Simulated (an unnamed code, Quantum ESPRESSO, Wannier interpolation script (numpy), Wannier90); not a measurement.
**Fe3Ge: intrinsic Hall effects**

How large a transverse current does the Berry curvature of Fe3Ge drive, and how does it follow the filling?

Method: PBE, plane waves, spinors with spin–orbit coupling; Wannier interpolation on the unnamed code's states.

## 1. Set-up

It takes space group Pm-3m (No. 221, cubic). Conventional cell: a = 3.661 Å, b = 3.661 Å, c = 3.661 Å, α = 90.00°, β = 90.00°, γ = 90.00°. Nearest to Fe lie 4 Ge at 2.59 Å and 8 Fe at 2.59 Å. Nearest to Ge lie 12 Fe at 2.59 Å. Farther neighbours are not listed.

The cell is taken from the Materials Project. The cell comes from a database of computed structures and need not be a phase that has been made.

## 2. The state with spin–orbit coupling

Anomalous and spin Hall currents need spin–orbit coupling here, so the states are spinors from the start. The run fixes the density and the energy scale for the windows of the Wannier step. With the coupling on, the direction of the moments lowers the symmetry and decides which components may be finite. A path through the zone is solved too, as a test for the model.

Starting order: parallel moments, majority spin along (0.00, 0.00, 1.00).

Contents of input.yaml:

```yaml
crystal:
  lattice:
    - [3.66050052, 0.0, 0.0]
    - [0.0, 3.66050052, 0.0]
    - [0.0, 0.0, 3.66050052]
  atoms:
    - { symbol: Fe, position: [0.0, 0.5, 0.5], spin: 2.8, spin_axis: [0.0, 0.0, 1.0] }
    - { symbol: Fe, position: [0.5, 0.5, 0.0], spin: 2.8, spin_axis: [0.0, 0.0, 1.0] }
    - { symbol: Fe, position: [0.5, 0.0, 0.5], spin: 2.8, spin_axis: [0.0, 0.0, 1.0] }
    - { symbol: Ge, position: [0.0, 0.0, 0.0] }
kpoints:
  mp_grid: { grid: [5, 5, 5] }
  band_path:
    path:
      - [0.0, 0.0, 0.0]
      - [0.0, 0.5, 0.0]
      - [0.5, 0.5, 0.0]
      - [0.0, 0.0, 0.0]
      - [0.5, 0.5, 0.5]
      - [0.0, 0.5, 0.0]
    npoints: 15
scf:
  occupations: { method: fermi_dirac, width: 0.05 }
  n_extra_bands: 36
  max_iter: 120
hamiltonian:
  xc: pbe
  pseudopotentials: { kind: nc_fr }
magnetization:
  noncollinear: true
  spin_orbit: true
basis:
  ecutwfc: 860.0
output:
  write_bands: true
  eigenvalues: true
checkpoint:
  write: ck
```

On the command line:

```console
$ dft run input.yaml --threads 4 --pin off --max-ram 9216MiB --backend cpu --events-out ev --progress --plain --runs-dir out
```

Numbers of over 12 decimals in the logs are rounded to 6 here.

What it wrote:

```text
Warning: basis.ecutwfc = 860 eV is below the records' recommended 1224.512381 eV, and the density's cutoff is lower with it unless basis.ecutrho_ratio is high enough to keep the records' density cutoff: compare with a run at a higher cutoff
scf.n_extra_bands = 36 over 62 filled bands (N_el = 62.0): the run solves 98 bands
Engine: dft, aarch64-unknown-linux-gnu
Pseudopotentials: kind: nc_fr
Pseudopotential: Fe, nc_fr, valence charge 16, recommended cutoff 1224.512381 eV (normal), Fe.nc_fr.paw (PseudoDojo's, or run here from an input of PseudoDojo's: the run reads no file of this project's for it)
Pseudopotential: Ge, nc_fr, valence charge 14, recommended cutoff 1061.244064 eV (normal), Ge.nc_fr.paw (PseudoDojo's, or run here from an input of PseudoDojo's: the run reads no file of this project's for it)
Functional definition: PBE
  parameter kappa = 0.804
  parameter beta = 0.066725
  exchange = pbe_x(kappa = kappa, mu = beta*pi^2/3)
  correlation = pbe_c(beta = beta)
Crystal: 4 atoms, lattice volume = 49.048 Å³
Basis set: ecut = 860 eV, 2801 PW (Γ)
Bands: 98, of which v1, the nominal top of the filled ones, is band 62 counted from 1 (61 counted from 0)
Symmetry: 8 space group operations + 8 with time reversal
Magnetic group: BNS 123.345 (UNI 1005), of the structure as read, at distance tolerance 3.7e-5 Å
k-points: 18 of 125 (time reversal used)
Projection manifold: j_resolved (fully-relativistic pseudo-atomic orbitals)
Non-local potential: Fe, projectors of the file, l = 0: 2, l = 1: 4, l = 2: 4
Non-local potential: Ge, projectors of the file, l = 0: 2, l = 1: 4, l = 2: 4
Initial density: superposition of atomic densities (chi_scale 0.1, normalization cell)
Starting moments: Σ|m| = 8.4 μB on 3 of 4 sites
Initial wavefunctions: pseudopotential atomic-orbital guess
Functional: x = pbe(κ = 0.804, μ = 0.219515), c = pbe(β = 0.066725)
iter 1 solved again at ethr=2.20e-3 eV; its pass at ethr=3.10e-3 eV (dr2=1.36e0 eV) is discarded
SCF iter   1: F=—  HF=-12657.304549 eV  |F-HF|=—  |Δ(HF+E_count)|=         —  Δρ=1.75e-1  dr2=1.37e0  dr2_m=3.45e0  ethr=2.20e-3  |M|=6.80e0 ∫|m|=7.10e0 μB  |m|>n=0.0e0 m-floor=0.0e0 τ_xc=0.0e0 mc-row=0.0e0  β_m=0.30  ⟨swp⟩=4.2  Hψ=11564  notcnv=0  defer=2
preconditioner: auto → Kerker (q_TF=auto, 2.837 Å⁻¹)  [metal: Δε(μ)=0.079 eV  Ē_g=17.400 eV  σ=0.050 eV  W_gap=0.35  n_scr=18 (ndim 8)  ℏωp=32.7 eV  f_vac=0.000  D(μ)=2.54/eV (n_scr^D=26)]
spin=Noncollinear: Kerker preconditioning applied to the charge; magnetization (m_x, m_y, m_z) channels mix plain (no charge-response kernel on spin).
SCF iter   2: F=—  HF=-12657.447940 eV  |F-HF|=—  |Δ(HF+E_count)|=   1.43e-1  Δρ=1.26e-1  dr2=8.50e-1  dr2_m=1.77e0  ethr=2.20e-3  |M|=6.78e0 ∫|m|=7.14e0 μB  |m|>n=0.0e0 m-floor=0.0e0 τ_xc=7.9e-3 mc-row=0.0e0  β_m=0.30  ⟨swp⟩=2.1  Hψ=2332  notcnv=0  defer=21
SCF iter   3: F=—  HF=-12657.352501 eV  |F-HF|=—  |Δ(HF+E_count)|=   9.54e-2  Δρ=8.79e-2  dr2=4.30e-2  dr2_m=8.69e-1  ethr=1.37e-3  |M|=6.81e0 ∫|m|=7.22e0 μB  |m|>n=0.0e0 m-floor=0.0e0 τ_xc=1.4e-2 mc-row=0.0e0  β_m=0.30  ⟨swp⟩=3.7  Hψ=3799  notcnv=0  defer=84
SCF iter   4: F=—  HF=-12657.446533 eV  |F-HF|=—  |Δ(HF+E_count)|=   9.40e-2  Δρ=6.41e-2  dr2=1.74e-2  dr2_m=4.62e-1  ethr=6.93e-5  |M|=6.80e0 ∫|m|=7.26e0 μB  |m|>n=0.0e0 m-floor=0.0e0 τ_xc=2.0e-2 mc-row=0.0e0  β_m=1.00  ⟨swp⟩=2.1  Hψ=3296  notcnv=0  defer=426
SCF iter   5: F=—  HF=-12657.573652 eV  |F-HF|=—  |Δ(HF+E_count)|=   1.27e-1  Δρ=8.55e-3  dr2=9.27e-3  dr2_m=8.42e-3  ethr=2.81e-5  |M|=6.80e0 ∫|m|=7.38e0 μB  |m|>n=0.0e0 m-floor=0.0e0 τ_xc=2.4e-2 mc-row=0.0e0  β_m=1.00  ⟨swp⟩=2.2  Hψ=2689  notcnv=0  defer=426
SCF iter   6: F=—  HF=-12657.578040 eV  |F-HF|=—  |Δ(HF+E_count)|=   4.39e-3  Δρ=3.75e-3  dr2=3.24e-3  dr2_m=1.29e-3  ethr=1.50e-5  |M|=6.82e0 ∫|m|=7.43e0 μB  |m|>n=0.0e0 m-floor=0.0e0 τ_xc=2.8e-2 mc-row=0.0e0  β_m=1.00  ⟨swp⟩=1.9  Hψ=1878  notcnv=0  defer=426
SCF iter   7: F=—  HF=-12657.577964 eV  |F-HF|=—  |Δ(HF+E_count)|=   7.63e-5  Δρ=1.52e-3  dr2=4.32e-4  dr2_m=3.54e-4  ethr=5.23e-6  |M|=6.83e0 ∫|m|=7.45e0 μB  |m|>n=0.0e0 m-floor=0.0e0 τ_xc=3.2e-2 mc-row=0.0e0  β_m=1.00  ⟨swp⟩=2.0  Hψ=1737  notcnv=0  defer=426
SCF iter   8: F=—  HF=-12657.578030 eV  |F-HF|=—  |Δ(HF+E_count)|=   6.61e-5  Δρ=9.24e-4  dr2=2.17e-4  dr2_m=1.06e-4  ethr=6.96e-7  |M|=6.84e0 ∫|m|=7.46e0 μB  |m|>n=0.0e0 m-floor=0.0e0 τ_xc=3.4e-2 mc-row=0.0e0  β_m=0.30  ⟨swp⟩=1.8  Hψ=1908  notcnv=0  defer=422
Mixer restart at iter 8: flushing history
spin-set hold released at iteration 8 (site moments contracting): the magnetisation degrees of freedom join the quasi-Newton model from the next iteration; the mixer history was flushed
[...]
SCF iter  11: F=—  HF=-12657.578032 eV  |F-HF|=—  |Δ(HF+E_count)|=   1.39e-5  Δρ=1.10e-4  dr2=7.38e-6  dr2_m=3.89e-6  ethr=2.50e-7  |M|=6.84e0 ∫|m|=7.47e0 μB  |m|>n=0.0e0 m-floor=0.0e0 τ_xc=4.4e-2 mc-row=0.0e0  β_m=0.65  ⟨swp⟩=1.8  Hψ=1618  notcnv=0  defer=418
SCF iter  12: F=—  HF=-12657.578342 eV  |F-HF|=—  |Δ(HF+E_count)|=   3.10e-4  Δρ=5.45e-5  dr2=9.89e-7  dr2_m=1.33e-7  ethr=1.19e-8  |M|=6.84e0 ∫|m|=7.47e0 μB  |m|>n=0.0e0 m-floor=0.0e0 τ_xc=4.7e-2 mc-row=0.0e0  β_m=0.74  ⟨swp⟩=2.1  Hψ=2380  notcnv=0  defer=414
iter 13 met the thresholds in force, and the SCF goes on: an eigenvalue changes by 0.98 meV, over its tolerance of 0.50 meV (output.eigenvalues, Limitations)
SCF iter  13: F=-12657.578342 eV  HF=-12657.578342 eV  |F-HF|=7.12e-8  |Δ(HF+E_count)|=   1.21e-7  Δρ=1.44e-5  dr2=9.36e-8  dr2_m=1.43e-8  ethr=1.61e-10  |M|=6.84e0 ∫|m|=7.47e0 μB  |m|>n=0.0e0 m-floor=0.0e0 τ_xc=4.7e-2 mc-row=0.0e0  β_m=0.87  ⟨swp⟩=8.2  Hψ=8453  notcnv=0
iter 14 met the thresholds in force, and the SCF goes on: an eigenvalue changes by 0.53 meV, over its tolerance of 0.50 meV (output.eigenvalues, Limitations)
SCF iter  14: F=-12657.578342 eV  HF=-12657.578342 eV  |F-HF|=1.07e-8  |Δ(HF+E_count)|=   7.91e-9  Δρ=5.22e-6  dr2=1.30e-8  dr2_m=1.14e-9  ethr=1.51e-10  |M|=6.84e0 ∫|m|=7.47e0 μB  |m|>n=0.0e0 m-floor=0.0e0 τ_xc=4.7e-2 mc-row=0.0e0  β_m=1.00  ⟨swp⟩=1.0  Hψ=3941  notcnv=0
Mixer restart at iter 14: flushing history
SCF iter  15: F=-12657.578341 eV  HF=-12657.578342 eV  |F-HF|=1.01e-6  |Δ(HF+E_count)|=   7.10e-8  Δρ=4.28e-5  dr2=1.07e-6  dr2_m=3.15e-8  ethr=2.09e-11  |M|=6.84e0 ∫|m|=7.47e0 μB  |m|>n=0.0e0 m-floor=0.0e0 τ_xc=4.7e-2 mc-row=0.0e0  β_m=1.00  ⟨swp⟩=2.9  Hψ=2675  notcnv=0  κ⁻¹=1.0e0(r=1)
SCF iter  16: F=-12657.578342 eV  HF=-12657.578342 eV  |F-HF|=1.71e-7  |Δ(HF+E_count)|=   5.68e-8  Δρ=1.81e-5  dr2=1.83e-7  dr2_m=5.97e-9  ethr=2.09e-11  |M|=6.84e0 ∫|m|=7.47e0 μB  |m|>n=0.0e0 m-floor=0.0e0 τ_xc=4.7e-2 mc-row=0.0e0  β_m=1.00  ⟨swp⟩=2.9  Hψ=2609  notcnv=0  κ⁻¹=1.8e-2(r=2)
SCF iter  17: F=-12657.578342 eV  HF=-12657.578342 eV  |F-HF|=8.82e-10  |Δ(HF+E_count)|=   1.56e-8  Δρ=1.54e-6  dr2=1.08e-9  dr2_m=3.36e-10  ethr=2.09e-11  |M|=6.84e0 ∫|m|=7.47e0 μB  |m|>n=0.0e0 m-floor=0.0e0 τ_xc=4.7e-2 mc-row=0.0e0  ⟨swp⟩=2.2  Hψ=2955  notcnv=0
SCF 1 converged in 17 iterations: F = -12657.578342 eV  dr2 = 1.08e-9
NSCF: frozen V_eff on 76 k-points
SCF converged after 17 iterations
an eigenvalue changed by more than its tolerance at an iteration that met the thresholds in force, so the SCF went on 2 times, its first undamped step at iteration 14: the last check found none over its tolerance
Magnetization: |M| = 6.8386 μB,  M = (-0.0000, -0.0000, +6.8386) μB
Absolute magnetization: 7.4673 μB (∫|m|)
  site 0: m = (-0.0000, -0.0000, +2.3683) μB, |m| = 2.3683 μB  (R = 1.07 Å)
  site 1: m = (+0.0000, -0.0000, +2.3682) μB, |m| = 2.3682 μB  (R = 1.07 Å)
  site 2: m = (-0.0000, -0.0000, +2.3683) μB, |m| = 2.3683 μB  (R = 1.07 Å)
  site 3: m = (+0.0000, +0.0000, -0.1302) μB, |m| = 0.1302 μB  (R = 1.07 Å)
Free energy (F): -12657.578342 eV
Harris-Foulkes:  -12657.578342 eV  (|F-HF|=8.82e-10)
Internal energy: -12657.563757 eV  (E = F + TS)
E sigma→0 (E₀):  -12657.571050 eV
Entropy (-TS):   -0.014584 eV (-3.646 meV/atom)
Fermi energy:    18.374025 eV
--- Per-component energies (eV) ---
  E_band       = -692.852784
  E_kinetic    = 6510.340138
  E_local      = -9693.568881  (includes V_loc(G=0)·N_el)
  E_nonlocal   = -1842.657365
  E_hartree    = 3094.284470
  E_xc         = -2046.411759
  E_vxc        = -1855.534046  (∫ρ·V_xc dr)
  E_ewald      = -8679.550360
  E_smearing   = -0.014584  (= −TS)
  E_closure    = 0.000000  (closes the sum)
  Σ components = -12657.578342   (vs F -12657.578342, Δ=0.00e0)
--- Band table (eV; the first three rows and the last of 18) ---
  k-point 0: bands = [... 58 lower, 17.1677, 17.4183, 17.8186, 17.8364, 17.8539, 18.6615, 18.6788, 18.6993, ... 32 higher]
  k-point 1: bands = [... 58 lower, 17.1829, 17.3885, 17.7877, 18.5164, 18.7874, 18.8498, 19.0603, 19.1148, ... 32 higher]
  k-point 2: bands = [... 58 lower, 17.3012, 17.7649, 17.7802, 18.2096, 18.7179, 18.7768, 19.0192, 19.0640, ... 32 higher]
  k-point 17: bands = [... 58 lower, 17.4968, 17.5141, 17.5484, 17.6892, 17.7073, 17.7753, 18.8123, 18.9876, ... 32 higher]
```

Elapsed: 73 s, on 4 threads of Arm Neoverse V1, shared host; peak memory 1.5 GiB; 4.6 min of CPU time.

The column dr2 measures how far the density is from self-consistency, as an energy; F and HF (Harris–Foulkes) agree once it is small.

Read from the output:

| Quantity | Value |
| --- | --- |
| Fermi energy | 18.37 eV |
| magnetization | 6.839 μB |

Spin moment about the atom, smooth weight 0.5 Å wide by atom:

```
atom  x (μB)  y (μB)  z (μB)  size
 Fe1    0.00    0.00    2.26  2.26
 Fe2    0.00    0.00    2.26  2.26
 Fe3    0.00    0.00    2.26  2.26
 Ge4    0.00    0.00   -0.06  0.06
```

The run ends ferromagnetic, in the typed pattern.

The cutoff lies under the one recommended for these potentials, to save time; total energies need not be converged at it.

## 3. Wannier functions

The dense sums are done on a tight-binding model made from this coarse mesh. The frozen window covers the Fermi energy, where the model has to be best; the outer window reaches high to give the trial orbitals states to project on.

Trial orbitals: Fe 4s, Fe 4p, Fe 3d, Ge 4s and Ge 4p (62 spinor functions). The windows are counted from the Fermi energy of the run before: outer to 46.8 eV above it, frozen to 2.0 eV.

input.yaml, the sections that differ from step 2:

```yaml
kpoints:
  mp_grid: { grid: [5, 5, 5] }
checkpoint:
  read: ck
  post_process_only: true
output:
  wannier:
    kmesh: [3, 3, 3]
    projections:
      - { species: Fe, l: s, shell: 4 }
      - { species: Fe, l: p, shell: 4 }
      - { species: Fe, l: d, shell: 3 }
      - { species: Ge, l: s, shell: 4 }
      - { species: Ge, l: p, shell: 4 }
    seedname: w
    disentanglement: { window: [5.99, 65.16], frozen_window: [5.99, 20.37] }
# crystal, scf, hamiltonian, magnetization, basis: as in step 2
```

What it wrote:

```text
[...]
Fe: the file doesn't list 4p, so it is added from the neutral free atom
[...]
Crystal: 4 atoms, lattice volume = 49.048 Å³
Basis set: ecut = 860 eV, 2801 PW (Γ)
Bands: 98, of which v1, the nominal top of the filled ones, is band 62 counted from 1 (61 counted from 0)
Symmetry: 8 space group operations + 8 with time reversal
[...]
k-points: 18 of 125 (time reversal used)
Projection manifold: j_resolved (fully-relativistic pseudo-atomic orbitals)
[...]
Stability of the state it starts from, as read at its close in the noncollinear treatment: not read negative (Ritz values of 1 − χ₀K, real part plus size of imaginary part, from 0.73 to 1.7, by the mixing steps under the symmetry group of the SCF that read it, where an eigenvalue check first deferred convergence)
Starting moments: Σ|m| = 8.4 μB on 3 of 4 sites; this step starts from the density that it was given
[...]
NSCF: frozen V_eff on 18 k-points
SCF 1: post-processed at a frozen density
[...]
WARN: eigensolver did not converge (k=3): 2 band(s) unlocked after 20 sweeps at ethr=6.03e-12 eV (storage-precision floor; scheduled 1.00e-12 eV) (lowest unlocked band 96, counted from 0; max residual 3.54e-5 eV among the unlocked bands, 3.54e-5 eV over every band; other slots of this pass that fall short are told together in one closing line; warning suppressed until the next SCF loop or pass starts)
WARN: eigensolver did not converge in 4 slots of this pass, the one above among them; of largest residual over every band (k=7): 2 band(s) unlocked (lowest unlocked band 96, counted from 0; max residual 1.01e-4 eV among the unlocked bands, 1.01e-4 eV over every band); of lowest unlocked band (k=3): band 96
the Wannier pass solved 8 of the 27 points of its mesh, and has the states at the others by symmetry: states obtained by the crystal's operations at points that were solved too leave a residual of 9.77e-13 eV (read by the count's bands and the next), within 1.11e-5 eV
[...]
post-processed at a frozen density (a non-self-consistent diagonalisation pass)
Frozen density: held to its close (this run's Kohn–Sham map moves it by 1.016 times the closing residual that it is held to, a close tighter than 2.5e-8 e/Å³ being held as that figure; up to 4 times is held)
Magnetization: |M| = 6.8386 μB,  M = (+0.0000, -0.0000, +6.8386) μB
Absolute magnetization: 7.4673 μB (∫|m|)
  site 0: m = (-0.0000, -0.0000, +2.3683) μB, |m| = 2.3683 μB  (R = 1.07 Å)
  site 1: m = (+0.0000, -0.0000, +2.3682) μB, |m| = 2.3682 μB  (R = 1.07 Å)
  site 2: m = (+0.0000, -0.0000, +2.3683) μB, |m| = 2.3683 μB  (R = 1.07 Å)
  site 3: m = (+0.0000, +0.0000, -0.1302) μB, |m| = 0.1302 μB  (R = 1.07 Å)
Free energy (F): -12657.578342 eV
[...]
Internal energy: -12657.563757 eV  (E = F + TS)
E sigma→0 (E₀):  -12657.571050 eV
Entropy (-TS):   -0.014584 eV (-3.646 meV/atom)
Fermi energy:    18.374025 eV
[...]
--- Band table (eV; the first three rows and the last of 18) ---
  k-point 0: bands = [... 58 lower, 17.1677, 17.4183, 17.8186, 17.8364, 17.8539, 18.6615, 18.6788, 18.6993, ... 32 higher]
  k-point 1: bands = [... 58 lower, 17.1829, 17.3885, 17.7877, 18.5164, 18.7874, 18.8498, 19.0603, 19.1148, ... 32 higher]
  k-point 2: bands = [... 58 lower, 17.3012, 17.7649, 17.7802, 18.2096, 18.7179, 18.7768, 19.0192, 19.0640, ... 32 higher]
  k-point 17: bands = [... 58 lower, 17.4968, 17.5141, 17.5484, 17.6892, 17.7073, 17.7753, 18.8123, 18.9876, ... 32 higher]
```

Run time: 82 s. Hardware: 4 threads; peak memory 1.7 GiB; 5.3 min of CPU time.

The run warns that some states missed the solver's threshold; the test on the path below shows whether that reached the model.

The run wrote the overlaps, projections and energies for the next step.

(Part 1 of 3 ends here.)

[Logs and program files are shortened in this print: banners, set-up blocks, solver, clock and traceback lines can be left out without a mark of their own.]

[Logs are printed without paths, hosts, clocks, repeated set-up lines and the standing remarks that a program may print on its own settings, such as how far it seeks lower states.]

[Hosts, paths, dates, database ids (printed as entryN), source tags and the programs' standing remarks are cut or masked in the printed files.]

[Where a cell is said to come from a database of computed structures, the database is the Materials Project.]

[Lattice constants of own cells that a recipe calls measured were typed without a cited source.]

[This study's Quantum ESPRESSO runs used version 7.5.]
